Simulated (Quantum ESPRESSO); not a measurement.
**Band extrema and thermoelectric coefficients of CeO2**

Wanted: the gap, valleys, effective masses and constant-relaxation-time transport of CeO2.

Main program and level: Quantum ESPRESSO 7.5; DFT PBE, scalar-relativistic, plane waves, SSSP efficiency pseudopotentials.

Experimental background.

“New synchrotron powder diffraction facility for long-duration experiments” (2017, pmc:5294393) reports for CeO2, cubic fluorite, by synchrotron X-ray powder diffraction, refinement (NIST standard powder, 100 micrometre thin sample, 25 keV beam): lattice constant a (cubic a, average of weekly measurements over 17 weeks) 5.41168 ± 2e-05 Å [Average of repeated refinements on a certified reference powder (certified a = 5.41165 …].

For CeO2, fluorite (bulk CeO2, literature), “Strengths of covalent bonds in LnO2 determined from O K-edge XANES spectra using a Hubbard model” (2023, pmc:10646950) quotes earlier work: band gap (O 2p to Ce 4f charge-transfer optical gap, earlier measurement) 3.23 ± 0.05 eV [Literature optical onset of the O 2p to Ce 4f charge-transfer band].

Report form: the programs' logs are mostly left out.

### 1. The starting structure

Symmetry: Fm-3m, No. 225, cubic system. Conventional cell: a = 5.407 Å, b = 5.407 Å, c = 5.407 Å, α = 90.00°, β = 90.00°, γ = 90.00°. Nearest to Ce lie 8 O at 2.34 Å. O has 4 Ce at 2.34 Å nearest. Farther neighbours and most contacts between anions are not listed.

### 2. A first look on a coarse mesh

A coarse mesh with broad smearing shows cheaply whether there is a gap and how far the cell is from rest. The later settings follow from it.

Input file probe.in:

```
&CONTROL
  calculation = 'scf'
  prefix      = 'x'
  outdir      = './tmp'
  pseudo_dir  = './pseudo'
  tprnfor     = .true.
  tstress     = .true.
  verbosity   = 'high'
/
&SYSTEM
  ibrav       = 0
  nat         = 3
  ntyp        = 2
  ecutwfc     = 60.0
  ecutrho     = 480.0
  occupations = 'smearing'
  smearing    = 'gaussian'
  degauss     = 0.01
/
&ELECTRONS
  conv_thr         = 1.0d-07
  mixing_beta      = 0.7
  electron_maxstep = 100
/
ATOMIC_SPECIES
 Ce    140.1160  Ce.upf
 O      15.9990  O.upf
CELL_PARAMETERS angstrom
     0.000000000    2.703650000    2.703650000
     2.703650000    0.000000000    2.703650000
     2.703650000    2.703650000    0.000000000
ATOMIC_POSITIONS crystal
 Ce     0.000000000   0.000000000   0.000000000
 O      0.250000000   0.250000000   0.250000000
 O      0.750000000   0.750000000   0.750000000
K_POINTS automatic
 6 6 6 0 0 0
```

Command:

```console
OMP_NUM_THREADS=1 mpirun -n 4 pw.x -nk 4 -in probe.in > probe.out
```

Run time: 40 s. Hardware: 4 MPI ranks of Arm Neoverse V1, shared host; peak memory 0.18 GiB.

This step gave:

```yaml
free_energy: -7698.6244 eV
energy_per_atom: -2566.2081 eV
volume_per_atom: 13.18 Å³
pressure: 6.343 GPa
gap_on_the_ground_state_mesh: 2.069 eV
```

The cell starts compressed (6.3 GPa), and the mesh shows a gap of 2.07 eV.

### 3. Relaxing the structure

Gaps and masses hang on the geometry, which is therefore relaxed at this level first.

Input file relax.in:

```
&CONTROL
  calculation   = 'vc-relax'
  prefix        = 'x'
  outdir        = './tmp'
  pseudo_dir    = './pseudo'
  tprnfor       = .true.
  tstress       = .true.
  forc_conv_thr = 2.0d-05
  etot_conv_thr = 1.0d-07
  nstep         = 40
/
&SYSTEM
  ibrav       = 0
  nat         = 3
  ntyp        = 2
  ecutwfc     = 60.0
  ecutrho     = 480.0
  occupations = 'fixed'
  nbnd        = 14
/
&ELECTRONS
  conv_thr         = 1.0d-11
  mixing_beta      = 0.7
  electron_maxstep = 100
/
&IONS
/
&CELL
  press_conv_thr = 0.1
/
ATOMIC_SPECIES
 Ce    140.1160  Ce.upf
 O      15.9990  O.upf
CELL_PARAMETERS angstrom
     0.000000000    2.703650000    2.703650000
     2.703650000    0.000000000    2.703650000
     2.703650000    2.703650000    0.000000000
ATOMIC_POSITIONS crystal
 Ce     0.000000000   0.000000000   0.000000000
 O      0.250000000   0.250000000   0.250000000
 O      0.750000000   0.750000000   0.750000000
K_POINTS automatic
 8 8 8 0 0 0
```

Command:

```console
OMP_NUM_THREADS=1 mpirun -n 4 pw.x -nk 4 -in relax.in > relax.out
```

Run time: 5.4 min. Hardware: 4 MPI ranks; peak memory 0.21 GiB.

Relaxation path:

| step | energy less that of the first step (eV) | largest force (eV/Å) | volume (Å³) |
| --- | --- | --- | --- |
| 1 | 0.0000 | 0.0000 | 39.53 |
| 2 | -0.0262 | 0.0000 | 40.82 |
| 3 | -0.0263 | 0.0000 | 40.89 |
| 4 | -0.0263 | 0.0000 | 40.89 |
| 5 | -0.0288 | 0.0000 | 40.89 |

| conventional cell, symmetrised | before | after | change |
| --- | --- | --- | --- |
| a (Å) | 5.407 | 5.469 | +1.1 % |
| b (Å) | 5.407 | 5.469 | +1.1 % |
| c (Å) | 5.407 | 5.469 | +1.1 % |
| volume (Å³/atom) | 13.18 | 13.63 | +3.5 % |

The relaxed structure:

```xyz
3
Lattice="0.0000 2.7345 2.7345 2.7345 0.0000 2.7345 2.7345 2.7345 0.0000" Properties=species:S:1:pos:R:3 pbc="T T T"
Ce    0.0000    0.0000    0.0000
O     1.3672    1.3672    1.3672
O     4.1017    4.1017    4.1017
```

This step gave:

```
free energy                  : -7698.6532 eV
energy per atom              : -2566.2177 eV
volume per atom              : 13.63 Å³
pressure                     : -0.02600 GPa
gap on the ground-state mesh : 1.856 eV
```

The cell grew by 3.5 % in volume.

### 4. Ground state

The self-consistent density of the unstrained cell, on which its band runs build.

Input file scf.in:

```
&CONTROL
  calculation = 'scf'
  prefix      = 'x'
  outdir      = './tmp'
  pseudo_dir  = './pseudo'
  tprnfor     = .true.
  tstress     = .true.
/
&SYSTEM
  ibrav       = 0
  nat         = 3
  ntyp        = 2
  ecutwfc     = 60.0
  ecutrho     = 480.0
  occupations = 'fixed'
  nbnd        = 14
/
&ELECTRONS
  conv_thr         = 1.0d-12
  mixing_beta      = 0.7
  electron_maxstep = 100
/
ATOMIC_SPECIES
 Ce    140.1160  Ce.upf
 O      15.9990  O.upf
CELL_PARAMETERS angstrom
     0.000000000    2.734459419    2.734459419
     2.734459419    0.000000000    2.734459419
     2.734459419    2.734459419    0.000000000
ATOMIC_POSITIONS crystal
 Ce     0.000000000   0.000000000   0.000000000
 O      0.250000000   0.250000000   0.250000000
 O      0.750000000   0.750000000   0.750000000
K_POINTS automatic
 8 8 8 0 0 0
```

Command:

```console
OMP_NUM_THREADS=1 mpirun -n 4 pw.x -nk 4 -in scf.in > scf.out
```

It took 83 s on 4 MPI ranks; peak memory 0.2 GiB.

At this level the gap is 1.86 eV on the k-mesh of the self-consistent run, which can miss the band edges.

### 5. Bands over the whole zone

A mesh of 18×18×18 points at fixed density shows where the extrema lie and feeds the interpolation.

nscf.in, as its differences from scf.in of step 4:

```diff
@@ -1,3 +1,4 @@
 &CONTROL
-  calculation = 'scf'
+  verbosity = 'high'
+  calculation = 'nscf'
   prefix      = 'x'
@@ -5,6 +6,5 @@
   pseudo_dir  = './pseudo'
-  tprnfor     = .true.
-  tstress     = .true.
 /
 &SYSTEM
+  nbnd = 21
   ibrav       = 0
@@ -15,5 +15,6 @@
   occupations = 'fixed'
-  nbnd        = 14
 /
 &ELECTRONS
+  diago_full_acc = .true.
+  diago_thr_init = 1.0d-9
   conv_thr         = 1.0d-12
@@ -34,2 +35,2 @@
 K_POINTS automatic
- 8 8 8 0 0 0
+ 18 18 18 0 0 0
```

Command:

```console
OMP_NUM_THREADS=1 mpirun -n 4 pw.x -nk 4 -in nscf.in > nscf.out
```

It took 34 s on 4 MPI ranks; peak memory 0.17 GiB.

This step gave:

```yaml
gap_on_the_band_mesh: 1.85 eV
```

### 6. Bands along a path

Eigenvalues along a path through the zone show the dispersion between the points of the mesh.

A path through the symmetry points, for the eye.

bands.in, as its differences from nscf.in of step 5:

```diff
@@ -2,3 +2,3 @@
   verbosity = 'high'
-  calculation = 'nscf'
+  calculation = 'bands'
   prefix      = 'x'
@@ -34,3 +34,12 @@
  O      0.750000000   0.750000000   0.750000000
-K_POINTS automatic
- 18 18 18 0 0 0
+K_POINTS crystal
+ 50
+   0.000000000  0.000000000  0.000000000 1
+   0.062500000  0.000000000  0.062500000 1
+   0.125000000  0.000000000  0.125000000 1
+   0.187500000  0.000000000  0.187500000 1
+   0.250000000  0.000000000  0.250000000 1
+   0.312500000  0.000000000  0.312500000 1
+   0.375000000  0.000000000  0.375000000 1
+   0.437500000  0.000000000  0.437500000 1
+      [... 42 more points cut here ...]
```

Command:

```console
OMP_NUM_THREADS=1 mpirun -n 4 pw.x -nk 4 -in bands.in > bands.out
```

Run time: 10 s. Hardware: 4 MPI ranks; peak memory 0.17 GiB.

Electronic bands along the path, in eV, zero at the Fermi or highest occupied level of the dense run; v1 is the highest filled band, c1 the lowest empty one:

| point | v4 | v3 | v2 | v1 | c1 | c2 | c3 | c4 |
| --- | --- | --- | --- | --- | --- | --- | --- | --- |
| Γ | -3.70 | -0.57 | -0.57 | -0.57 | 2.15 | 2.15 | 2.15 | 2.37 |
| halfway | -2.34 | -2.23 | -0.26 | -0.26 | 2.00 | 2.16 | 2.16 | 2.28 |
| X | -1.20 | -0.74 | -0.74 | -0.57 | 1.89 | 1.97 | 1.97 | 2.12 |
| halfway | -1.22 | -0.91 | -0.64 | -0.56 | 1.94 | 1.96 | 1.98 | 2.12 |
| U | -1.34 | -1.27 | -0.70 | -0.30 | 1.93 | 2.01 | 2.05 | 2.13 |
| jump to K | -1.34 | -1.27 | -0.70 | -0.30 | 1.93 | 2.01 | 2.05 | 2.13 |
| halfway | -2.08 | -1.47 | -1.10 | -0.14 | 2.01 | 2.10 | 2.18 | 2.36 |
| Γ | -3.70 | -0.57 | -0.57 | -0.57 | 2.15 | 2.15 | 2.15 | 2.37 |
| halfway | -2.45 | -0.96 | -0.73 | -0.73 | 2.09 | 2.09 | 2.15 | 2.32 |
| L | -1.25 | -1.18 | -0.77 | -0.77 | 1.85 | 2.02 | 2.02 | 2.16 |
| halfway | -2.04 | -1.04 | -0.87 | -0.21 | 1.89 | 2.01 | 2.10 | 2.15 |
| W | -1.03 | -1.03 | -0.68 | -0.62 | 1.92 | 2.02 | 2.02 | 2.25 |
| halfway | -1.16 | -0.84 | -0.71 | -0.59 | 1.95 | 1.98 | 1.99 | 2.13 |
| X | -1.20 | -0.74 | -0.74 | -0.57 | 1.89 | 1.97 | 1.97 | 2.12 |

The path shows an indirect gap of 1.85 eV (valence top between K and Γ, conduction bottom at L). The least direct gap is 1.93 eV.

### 7. Search between mesh points

An extremum need not lie on a mesh point. Small steps around each candidate give slope and curvature, and a Newton step moves towards the true extremum.

bands.in: that of step 6 with these lines changed.

```diff
@@ -35,11 +35,21 @@
 K_POINTS crystal
- 50
-   0.000000000  0.000000000  0.000000000 1
-   0.062500000  0.000000000  0.062500000 1
-   0.125000000  0.000000000  0.125000000 1
-   0.187500000  0.000000000  0.187500000 1
-   0.250000000  0.000000000  0.250000000 1
-   0.312500000  0.000000000  0.312500000 1
-   0.375000000  0.000000000  0.375000000 1
-   0.437500000  0.000000000  0.437500000 1
-      [... 42 more points cut here ...]
+ 19
+   0.000000000  0.277777778 -0.277777778 1
+   0.000000000  0.301834039 -0.253721517 1
+   0.024056261  0.277777778 -0.253721517 1
+   0.024056261  0.301834039 -0.277777778 1
+   0.017010345  0.294788123 -0.243757087 1
+  -0.017010345  0.294788123 -0.277777778 1
+   0.017010345  0.311798469 -0.260767432 1
+  -0.017010345  0.277777778 -0.260767432 1
+   0.034020691  0.294788123 -0.260767432 1
+   0.000000000  0.260767432 -0.260767432 1
+   0.000000000  0.253721517 -0.301834039 1
+  -0.024056261  0.277777778 -0.301834039 1
+  -0.024056261  0.253721517 -0.277777778 1
+  -0.017010345  0.260767432 -0.311798469 1
+   0.017010345  0.260767432 -0.277777778 1
+  -0.017010345  0.243757087 -0.294788123 1
+   0.017010345  0.277777778 -0.294788123 1
+  -0.034020691  0.260767432 -0.294788123 1
+   0.000000000  0.294788123 -0.294788123 1
```

It took 5.1 s on 4 MPI ranks; peak memory 0.17 GiB.

### 8. Search between mesh points

Input file bands.in:

```
&CONTROL
  verbosity = 'high'
  calculation = 'bands'
  prefix      = 'x'
  outdir      = './tmp'
  pseudo_dir  = './pseudo'
/
&SYSTEM
  nbnd = 21
  ibrav       = 0
  nat         = 3
  ntyp        = 2
  ecutwfc     = 60.0
  ecutrho     = 480.0
  occupations = 'fixed'
/
&ELECTRONS
  diago_full_acc = .true.
  diago_thr_init = 1.0d-9
  conv_thr         = 1.0d-12
  mixing_beta      = 0.7
  electron_maxstep = 100
/
ATOMIC_SPECIES
 Ce    140.1160  Ce.upf
 O      15.9990  O.upf
CELL_PARAMETERS angstrom
     0.000000000    2.734459419    2.734459419
     2.734459419    0.000000000    2.734459419
     2.734459419    2.734459419    0.000000000
ATOMIC_POSITIONS crystal
 Ce     0.000000000   0.000000000   0.000000000
 O      0.250000000   0.250000000   0.250000000
 O      0.750000000   0.750000000   0.750000000
K_POINTS crystal
 19
   0.000000000  0.267983728 -0.267983728 1
   0.000000000  0.276002482 -0.259964974 1
   0.008018754  0.267983728 -0.259964974 1
   0.008018754  0.276002482 -0.267983728 1
   0.005670115  0.273653843 -0.256643498 1
  -0.005670115  0.273653843 -0.267983728 1
   0.005670115  0.279323958 -0.262313613 1
  -0.005670115  0.267983728 -0.262313613 1
   0.011340230  0.273653843 -0.262313613 1
   0.000000000  0.262313613 -0.262313613 1
   0.000000000  0.259964974 -0.276002482 1
  -0.008018754  0.267983728 -0.276002482 1
  -0.008018754  0.259964974 -0.267983728 1
  -0.005670115  0.262313613 -0.279323958 1
   0.005670115  0.262313613 -0.267983728 1
  -0.005670115  0.256643498 -0.273653843 1
   0.005670115  0.267983728 -0.273653843 1
  -0.011340230  0.262313613 -0.273653843 1
   0.000000000  0.273653843 -0.273653843 1
```

Run time: 5 s. Hardware: 4 MPI ranks; peak memory 0.17 GiB.

### 9. Curvature at the band edges

The curvature is taken from levels at small steps around each extremum, in 13 directions and at two step lengths.

Input file bands.in:

```
&CONTROL
  verbosity = 'high'
  calculation = 'bands'
  prefix      = 'x'
  outdir      = './tmp'
  pseudo_dir  = './pseudo'
/
&SYSTEM
  nbnd = 21
  ibrav       = 0
  nat         = 3
  ntyp        = 2
  ecutwfc     = 60.0
  ecutrho     = 480.0
  occupations = 'fixed'
/
&ELECTRONS
  diago_full_acc = .true.
  diago_thr_init = 1.0d-9
  conv_thr         = 1.0d-12
  mixing_beta      = 0.7
  electron_maxstep = 100
/
ATOMIC_SPECIES
 Ce    140.1160  Ce.upf
 O      15.9990  O.upf
CELL_PARAMETERS angstrom
     0.000000000    2.734459419    2.734459419
     2.734459419    0.000000000    2.734459419
     2.734459419    2.734459419    0.000000000
ATOMIC_POSITIONS crystal
 Ce     0.000000000   0.000000000   0.000000000
 O      0.250000000   0.250000000   0.250000000
 O      0.750000000   0.750000000   0.750000000
K_POINTS crystal
 159
   0.000000000  0.000000000 -0.500000000 1
   0.000000000  0.017408109 -0.482591891 1
   0.017408109  0.000000000 -0.482591891 1
   0.017408109  0.017408109 -0.500000000 1
   0.012309392  0.012309392 -0.475381216 1
  -0.012309392  0.012309392 -0.500000000 1
   0.012309392  0.024618784 -0.487690608 1
  -0.012309392  0.000000000 -0.487690608 1
      [... 151 more points cut here ...]
```

Elapsed: 28 s, on 4 MPI ranks; peak memory 0.17 GiB; 1.8 min of CPU time.

Numbers from this step:

```yaml
gap: 1.847 eV
least_direct_gap_at_the_extrema: 1.932 eV
```

Principal masses from central differences at 0.008 and 0.03 1/Å; none where several bands meet, where no mass tensor could be fitted or where the gap at the point is too small for a parabola; 0.04 and 0.08 1/Å away from Γ, extrapolated to zero step, since the plane-wave count jumps with k. Band extrema:

| band | point | k1 | k2 | k3 | valleys in the zone | degeneracy | E - E_VBM (eV) | direct gap there (eV) | m1 (m_e) | m2 (m_e) | m3 (m_e) | DOS mass of one valley (m_e) | conductivity mass (m_e) | non-parabolicity (1/eV) |
| --- | --- | --- | --- | --- | --- | --- | --- | --- | --- | --- | --- | --- | --- | --- |
| conduction | L | 0 | 0 | -0.5 | 4 | 1 | 1.847 | 2.624 | 1.46 | 11.6 | 11.6 | 5.79 | 3.49 | - |
| conduction | X | 0 | -0.5 | -0.5 | 3 | 1 | 1.886 | 2.458 | 2.68 | 2.68 | 9.75 | 4.13 | 3.54 | - |
| valence | Γ-K 0.71 | 0 | 0.2679 | -0.2679 | 12 | 1 | 0 | 1.932 | 1.1 | 1.43 | 2.09 | 1.48 | 1.43 | - |

Cartesian directions of the cell. Directional masses, by row:

| band | point | branch from the edge | offset from the edge (eV) | m along 100 (m_e) | m along 010 (m_e) | m along 001 (m_e) | m along 110 (m_e) | m along 101 (m_e) | m along 011 (m_e) | m along 111 (m_e) |
| --- | --- | --- | --- | --- | --- | --- | --- | --- | --- | --- |
| conduction | L | 1 | 0 | 3.49 | 3.49 | 3.49 | 2.06 | 11.6 | 11.6 | 6.52 |
| conduction | X | 1 | 0 | 9.8 | 2.68 | 2.68 | 4.2 | 4.2 | 2.69 | 3.54 |
| conduction | X | 2 | 0.0858 | 3.56 | - | - | 10.6 | 11 | - | 47.4 |
| conduction | X | 3 | 0.0858 | 3.56 | 19 | 17.9 | 6.03 | 5.91 | 15.8 | 7.36 |
| valence | Γ-K 0.71 | 1 | 0 | 1.09 | 1.69 | 1.69 | 1.33 | 1.33 | 2.11 | 1.6 |

Band alignment, in eV, zero at the valence-band maximum:

|  | energy (eV) |
| --- | --- |
| conduction L | 1.85 |
| conduction X | 1.89 |
| conduction X | 1.97 |
| conduction X | 1.97 |
| valence Γ-K 0.71 | 0.00 |

The refined gap is 1.847 eV, 9 meV under the value on the ground-state mesh, which misses an extremum. Spin–orbit coupling is left out, and with these heavy atoms it can move the edges and change the masses.

(Continued in part 2 of 2.)

[Launcher and loader lines and one remark on files are left out of these logs.]

[Logs are printed without paths, hosts, clocks, repeated set-up lines and the standing remarks that a program may print on its own settings, such as how far it seeks lower states.]

[Hosts, paths, dates, database ids (printed as entryN), source tags and the programs' standing remarks are cut or masked in the printed files.]
